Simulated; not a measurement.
# The valence band of SrCdSiS4 as photoemission sees it, part 4 of 5

What would valence photoemission of SrCdSiS4 look like, and what sets its shape? Spin–orbit coupling is left out of the bands unless a step names it.

DFT, r2SCAN, plane-wave PAW, default files, scalar-relativistic (the session's first sound run).

So far, gap on the k-mesh (eV): step 2 (self-consistent run, DOS and bands, r2SCAN) 3.27; step 3 (with RPBE) 2.94.

## 4. With PBEsol

This step: DFT, PBEsol, plane-wave PAW, default files, scalar-relativistic.

The run is repeated with PBEsol on the same cell, to see how much the levels hang on the functional.

Input file input.yaml:

```yaml
crystal:
  lattice:
    - [10.2821, 0.0, 0.0]
    - [0.0, 5.07755, 3.18495]
    - [0.0, -5.07755, 3.18495]
  atoms:
    - { symbol: Cd, position: [0.25, 0.61211, 0.27383] }
    - { symbol: Cd, position: [0.75, 0.27383, 0.61211] }
    - { symbol: Sr, position: [0.5, 0.0, 0.0] }
    - { symbol: Sr, position: [0.0, 0.0, 0.0] }
    - { symbol: S, position: [0.25, 0.1958, 0.3282] }
    - { symbol: S, position: [0.75, 0.3282, 0.1958] }
    - { symbol: S, position: [0.25, 0.9147, 0.7091] }
    - { symbol: S, position: [0.75, 0.7091, 0.9147] }
    - { symbol: S, position: [0.9166, 0.9133, 0.4641] }
    - { symbol: S, position: [0.0834, 0.4641, 0.9133] }
    - { symbol: S, position: [0.5834, 0.9133, 0.4641] }
    - { symbol: S, position: [0.4166, 0.4641, 0.9133] }
    - { symbol: Si, position: [0.25, 0.2701, 0.7057] }
    - { symbol: Si, position: [0.75, 0.7057, 0.2701] }
kpoints:
  mp_grid: { grid: [2, 4, 4] }
  band_path:
    path:
      - [[0.0, 0.0, 0.0], [0.0, 0.5, -0.5], [0.0, 0.651636, -0.348364]]
      - [[0.0, 0.348364, 0.348364], [0.0, 0.0, 0.0], [0.5, 0.0, 0.0], [0.5, 0.348364, 0.348364]]
      - [[0.5, 0.651636, -0.348364], [0.5, 0.5, -0.5], [0.0, 0.5, -0.5]]
      - [[0.0, 0.0, 0.0], [0.0, 0.5, 0.0], [0.5, 0.5, 0.0]]
    npoints: 6
scf:
  occupations: { method: fermi_dirac, width: 0.02 }
  n_extra_bands: 32
hamiltonian:
  xc: pbesol
  pseudopotentials: { kind: paw }
output:
  forces: true
  stress: true
  dos:
    projected: true
    de: 0.05
    e_range: [-28, 12]
    nscf_kmesh: { grid: [4, 8, 8] }
  fatbands: true
```

Launch:

```sh
$ dft run input.yaml --threads 4 --pin off --max-ram 8192MiB --backend cpu --events-out ev --progress --plain --runs-dir out
```

Numbers of over 12 decimals in the logs are rounded to 6 here.

Log:

```text
[...]
Crystal: 14 atoms, lattice volume = 332.559 Å³
Basis set: ecut = 420 eV, 6441 PW (Γ), exchange–correlation on 144×90×90 points (8 copies of the dense FFT grid, shifted against one another)
Bands: 90, of which v1, the nominal top of the filled ones, is band 58 counted from 1 (57 counted from 0)
Symmetry: 4 space group operations
[...]
k-points: 14 of 32 (time reversal used)
[...]
SCF iter   1: F=—  HF=-31690.904954 eV  |F-HF|=—  |Δ(HF+E_count)|=         —  Δρ=4.38e-3  dr2=9.06e-2  ethr=1.77e-3  ⟨swp⟩=7.1  Hψ=6347  notcnv=0  defer=166
[...]
SCF iter   7: F=-31690.882487 eV  HF=-31690.882487 eV  |F-HF|=1.74e-7  |Δ(HF+E_count)|=   1.19e-6  Δρ=3.45e-6  dr2=8.04e-8  ethr=8.62e-11  ⟨swp⟩=13.9  Hψ=7830  notcnv=0
SCF 1 converged in 7 iterations: F = -31690.882487 eV  dr2 = 8.04e-8
[...]
SCF converged after 7 iterations
Free energy (F): -31690.882487 eV
[...]
Internal energy: -31690.882487 eV  (E = F + TS)
E sigma→0 (E₀):  -31690.882487 eV
Fermi energy:    7.132834 eV
[...]
--- Forces (eV/Å), atoms counted from 1 ---
  atom   1  Cd     0.00000000    -0.03203715    -0.16087905
  atom   2  Cd     0.00000000     0.03203715    -0.16087905
  atom   3  Sr     0.00000000     0.00000000     0.01637189
  atom   4  Sr     0.00000000     0.00000000     0.01637189
  atom   5  S      0.00000000     0.26141713    -0.17047742
  atom   6  S      0.00000000    -0.26141713    -0.17047742
  atom   7  S      0.00000000    -0.25823520    -0.05317179
  atom   8  S      0.00000000     0.25823520    -0.05317179
  atom   9  S      0.08923969     0.06460423     0.10253088
  atom  10  S     -0.08923969    -0.06460423     0.10253088
  atom  11  S     -0.08923969     0.06460423     0.10253088
  atom  12  S      0.08923969    -0.06460423     0.10253088
  atom  13  Si     0.00000000     0.09749903     0.16314433
  atom  14  Si     0.00000000    -0.09749903     0.16314433
  max |Σ_I F_I| component: 9.95e-5 eV/Å
--- Stress (GPa, compression-positive) ---
       -0.368541       0.000000       0.000000
        0.000000      -0.433523       0.000000
        0.000000       0.000000      -0.551276
  P = ⅓ Tr σ = -0.4511 GPa (-4.511 kbar)
--- Band table (eV; the first three rows and the last of 14) ---
  k-point 0: bands = [... 54 lower, 5.2274, 5.2611, 5.3172, 5.4215, 8.4703, 9.2798, 9.6025, 9.7298, ... 28 higher]
  k-point 1: bands = [... 54 lower, 4.8918, 5.0822, 5.2783, 5.4525, 8.7287, 8.9818, 9.9054, 9.9209, ... 28 higher]
  k-point 2: bands = [... 54 lower, 4.9679, 5.1047, 5.2374, 5.3813, 8.5281, 9.1442, 9.6316, 9.8140, ... 28 higher]
  k-point 13: bands = [... 54 lower, 5.2316, 5.2316, 5.6575, 5.6575, 9.0029, 9.0029, 9.9107, 9.9107, ... 28 higher]
```

Run time: 2.5 min. Hardware: 4 threads of Arm Neoverse V2, shared host; peak memory 1.7 GiB.

Numbers from this step:

| Quantity | Value |
| --- | --- |
| free energy | -31690.8825 eV |
| Fermi energy | 7.133 eV |
| pressure | -0.4511 GPa |
| gap on the k-mesh | 2.673 eV |
| share of occupied states in no projected shell | 0.014 of the occupied states in the window |
| gap on the path | 2.673 eV |
| least direct gap on the path | 2.819 eV |

Electronic bands along the path, in eV, zero at the valence-band maximum; v1 is the highest filled band, c1 the lowest empty one:

```
     point     v4     v3     v2     v1    c1    c2    c3    c4
         Γ  -0.57  -0.54  -0.48  -0.38  2.67  3.48  3.81  3.93
   halfway  -0.74  -0.69  -0.43  -0.27  3.06  3.28  3.78  4.17
         Y  -0.35  -0.33  -0.12   0.00  2.82  3.46  3.84  4.09
   halfway  -0.38  -0.38  -0.14  -0.09  2.97  3.24  3.87  4.09
        F0  -0.52  -0.49  -0.34  -0.23  3.04  3.33  3.45  4.07
jump to Δ0  -0.52  -0.49  -0.34  -0.23  3.04  3.33  3.45  4.07
   halfway  -0.96  -0.73  -0.54  -0.39  3.00  3.02  4.01  4.06
         Γ  -0.57  -0.54  -0.48  -0.38  2.67  3.48  3.81  3.93
   halfway  -0.61  -0.58  -0.57  -0.53  2.87  3.44  3.81  3.98
         Z  -0.76  -0.76  -0.55  -0.55  3.22  3.22  3.88  3.88
   halfway  -0.77  -0.77  -0.56  -0.56  2.99  2.99  4.23  4.23
        B0  -0.56  -0.56  -0.40  -0.40  3.14  3.14  3.80  3.80
jump to G0  -0.56  -0.56  -0.40  -0.40  3.14  3.14  3.80  3.80
   halfway  -0.57  -0.57  -0.20  -0.20  3.18  3.18  4.04  4.04
         T  -0.57  -0.57  -0.14  -0.14  3.21  3.21  4.11  4.11
   halfway  -0.42  -0.35  -0.23  -0.04  2.96  3.38  3.96  4.05
         Y  -0.35  -0.33  -0.12   0.00  2.82  3.46  3.84  4.09
 jump to Γ  -0.57  -0.54  -0.48  -0.38  2.67  3.48  3.81  3.93
   halfway  -0.91  -0.71  -0.52  -0.34  2.93  3.18  4.11  4.12
         S  -0.83  -0.69  -0.56  -0.42  2.73  3.35  3.83  4.02
   halfway  -0.86  -0.68  -0.54  -0.42  2.79  3.35  3.84  3.93
         R  -0.92  -0.67  -0.52  -0.42  2.86  3.36  3.77  3.94
```

Of the projections kept (Cd s, Cd d, Sr s, S s, S p, Si s, Si p, not projected), the largest for each band there; the rest of the weight can lie on other orbitals:

```
point        v4        v3        v2        v1                  c1         c2                  c3                  c4
    Γ  S p 0.96  S p 0.96  S p 0.92  S p 0.95           Cd s 0.34  Cd s 0.33  not projected 0.76            S p 0.28
    Y  S p 0.92  S p 0.95  S p 0.95  S p 0.94  not projected 0.36  Cd s 0.35  not projected 0.40  not projected 0.30
   F0  S p 0.92  S p 0.94  S p 0.93  S p 0.95           Cd s 0.35  Cd s 0.38  not projected 0.39  not projected 0.34
   Δ0  S p 0.92  S p 0.94  S p 0.93  S p 0.95           Cd s 0.35  Cd s 0.38  not projected 0.39  not projected 0.34
    Γ  S p 0.96  S p 0.96  S p 0.92  S p 0.95           Cd s 0.34  Cd s 0.33  not projected 0.76            S p 0.28
    Z  S p 0.92  S p 0.92  S p 0.96  S p 0.96           Cd s 0.42  Cd s 0.42  not projected 0.62  not projected 0.62
```

The DOS has structure finer than the step of the table below, so its rows give means over 1 eV, whole bins alone (the curve runs from -17.6 to 8.21 eV). Peaks (eV: height): total -16.0: 100.0, -13.2: 19.3, -11.6: 27.9, -7.4: 92.1; S 3p -1.8: 14.1, -1.6: 14.9, -1.1: 15.0, -0.6: 16.7; Cd 4d -7.4: 88.8; S 3s -13.2: 11.4, -11.6: 22.6; Si 3p -11.8: 3.68, -11.6: 3.68, -3.9: 2.72, 5.0: 2.48.

* holds the states left over by the projection beside any projected weight of its own, shared among the starred shells. DOS against E, zero at the valence-band maximum; means over each step; 7 of 12 lines; values in states/eV/cell:

```
E (eV)   total     S 3p    Cd 4d     S 3s   Si 3p    Cd 5s    Si 3s
   -17       0        0        0        0       0        0        0
   -16    12.0    0.129   9.2e-4    0.138  0.0317  0.00832   0.0140
   -15       0        0        0        0       0        0        0
   -14  0.0849  0.00385   6.7e-4   0.0459  3.6e-4  0.00463   0.0190
   -13    3.92    0.254   0.0339     2.29  0.0164    0.102    0.995
   -12    10.8   0.0807    0.267     8.51    1.52    0.146   0.0319
   -11    1.16  0.00697   0.0399    0.951   0.145   5.7e-4   4.7e-4
   -10       0        0        0        0       0        0        0
    -9       0        0        0        0       0        0        0
    -8    7.13    0.508     6.23    0.180  0.0745  0.00634    0.108
    -7    12.9    0.319     12.3    0.139  0.0630  0.00215   0.0191
    -6    4.00     1.63    0.414    0.852  0.0232    0.115    0.863
    -5    1.19    0.736   0.0456   0.0783   0.175    0.126  0.00527
    -4    7.56     5.08    0.132    0.401    1.20    0.508   0.0298
    -3    7.85     5.59    0.114    0.401   0.999    0.393   0.0170
    -2    10.2     9.04    0.111    0.148   0.152   0.0770   0.0180
    -1    14.4     13.3    0.182   0.0805   0.104   0.0404   0.0190
     0    2.89     2.70   0.0710  0.00692  0.0134  0.00498   9.4e-4
     1       0        0        0        0       0        0        0
     2       0        0        0        0       0        0        0
     3    3.99     1.03   0.0105    0.185   0.272     1.40    0.194
     4    8.29     1.53  0.00841    0.360    1.23    0.347    0.664
     5    11.5     1.50  0.00969    0.410    1.86    0.269    0.339
     6    12.5     1.15  0.00597    0.239    1.17    0.161    0.154
     7    11.6    0.872  0.00416    0.127   0.659   0.0838    0.102
```

Simulated valence spectra by photon energy, shown to 13 eV, since a deeper line would dwarf them at some energies; the 100 % can be that line's tail at the edge; this run's widths, added to any smearing of the DOS itself: Gaussian 0.6 eV, Lorentzian 0.05 eV. Table of intensity by binding energy, zero at the valence-band maximum; values in % of the maximum within 13 eV:

```
binding energy (eV)  21.2 eV   60 eV  1486.7 eV  2984.3 eV  8047.8 eV
               -1.0    0.464  0.0350     0.0397     0.0381     0.0495
               -0.5     1.24  0.0814     0.0895     0.0810     0.0946
                0.0     17.0    1.01       1.08      0.922      0.930
                0.5     81.7    4.65       4.98       4.22       4.30
                1.0     99.9    5.27       5.75       4.89       5.27
                1.5     96.9    5.06       5.62       4.89       5.80
                2.0     73.1    3.96       4.52       4.13       5.63
                2.5     40.4    2.39       2.96       3.09       5.78
                3.0     45.9    3.13       3.96       4.39       8.91
                3.5     49.0    3.48       4.34       4.77       9.39
                4.0     44.0    3.26       4.14       4.70       9.97
                4.5     22.5    1.89       2.51       3.01       6.93
                5.0     4.53   0.517      0.665      0.785       1.64
                5.5     3.46   0.863       1.25       1.57       2.99
                6.0     18.4    4.18       6.47       8.33       16.7
                6.5     8.74    2.56       3.51       4.29       7.84
                7.0     21.9    27.5       27.5       27.5       26.8
                7.5     79.2    98.2       98.2       98.3       95.6
                8.0     18.7    21.4       21.6       21.7       21.6
                8.5    0.984    1.06       1.09       1.11       1.16
                9.0    0.309   0.309      0.334      0.354      0.427
                9.5    0.183   0.175      0.208      0.236      0.342
               10.0    0.127   0.125      0.176      0.220      0.393
               10.5   0.0954   0.123      0.231      0.325      0.704
               11.0        -   0.744       2.06       3.23       8.03
               11.5        -    6.83       19.9       31.6       79.6
               12.0        -    5.45       16.0       25.5       64.7
               12.5        -   0.558       1.62       2.57       6.51
```

Maxima picked by a test of local sharpness, so broad peaks and shoulders can be missing; peaks within 0.45 eV of a curve's cut are left out. Valence peaks, by row:

```
photon energy (eV)  binding energy (eV)  height (% of the maximum within 13 eV)  main shell  its share (%)
              21.2                7.462                                   80.29       Cd 4d          89.83
              21.2                6.062                                    19.3        S 3p          82.87
              21.2                3.262                                   49.81        S 3p          94.92
              21.2                1.212                                     100        S 3p          96.14
              21.2               0.9624                                   99.91        S 3p          96.25
                60                16.01                                   4.076       Sr 4p          94.78
                60                11.71                                   8.484        S 3s          73.55
                60                7.462                                     100       Cd 4d          99.32
                60                6.062                                   4.338       Cd 4d          58.68
              1487                16.01                                   52.09       Sr 4p          99.01
              1487                13.21                                    8.15        S 3s          75.56
              1487                11.71                                   24.84        S 3s          91.47
              1487                7.462                                     100       Cd 4d          98.67
              1487                6.062                                   6.718       Cd 4d          37.64
              2984                16.01                                   82.14       Sr 4p          99.05
              2984                13.21                                   13.05        S 3s          77.26
              2984                11.71                                    39.5        S 3s          94.18
              2984                7.462                                     100       Cd 4d          98.18
              2984                6.062                                   8.661        S 3s          40.14
              8048                16.01                                   163.4       Sr 4p          98.82
              8048                13.21                                    33.4        S 3s          78.09
              8048                11.71                                     100        S 3s          96.25
              8048                7.462                                   97.14       Cd 4d          95.68
              8048                6.062                                   17.41        S 3s          51.69
              8048                3.912                                   10.13       Cd 5s          37.33
```

Spectra as before, but with a recipe of its own (widths, and in some runs the light), which changes peak heights and what is resolved: Gaussian 0.6 eV, Lorentzian 0.05 eV plus 0 times the binding energy, linear light, analyser at 30°, Fermi edge at 20 K; some photon energies differ too.

Side by side:

```
                         quantity  this run  base run  difference
             gap on the path (eV)    2.6729    3.2742      -0.601
least direct gap on the path (eV)     2.819    3.3481      -0.529
           gap on the k-mesh (eV)    2.6729    3.2742      -0.601
```

The two runs differ clearly in the gap on the k-mesh: 2.67 eV against 3.27 eV.

At this level the gap is 2.67 eV on the path.

(Continued in part 5 of 5.)

[Logs are printed without paths, hosts, clocks, repeated set-up lines and the standing remarks that a program may print on its own settings, such as how far it seeks lower states.]

[Hosts, paths, dates, database ids (printed as entryN), source tags and the programs' standing remarks are cut or masked in the printed files.]

[Maps of the electrostatic potential energy from the program leave out the sawtooth potential of an applied field or a dipole correction, so their vacuum need not be flat; work functions include it.]

[Peak lists hold at most the 14 tallest peaks of each spectrum; further lines can be left out.]
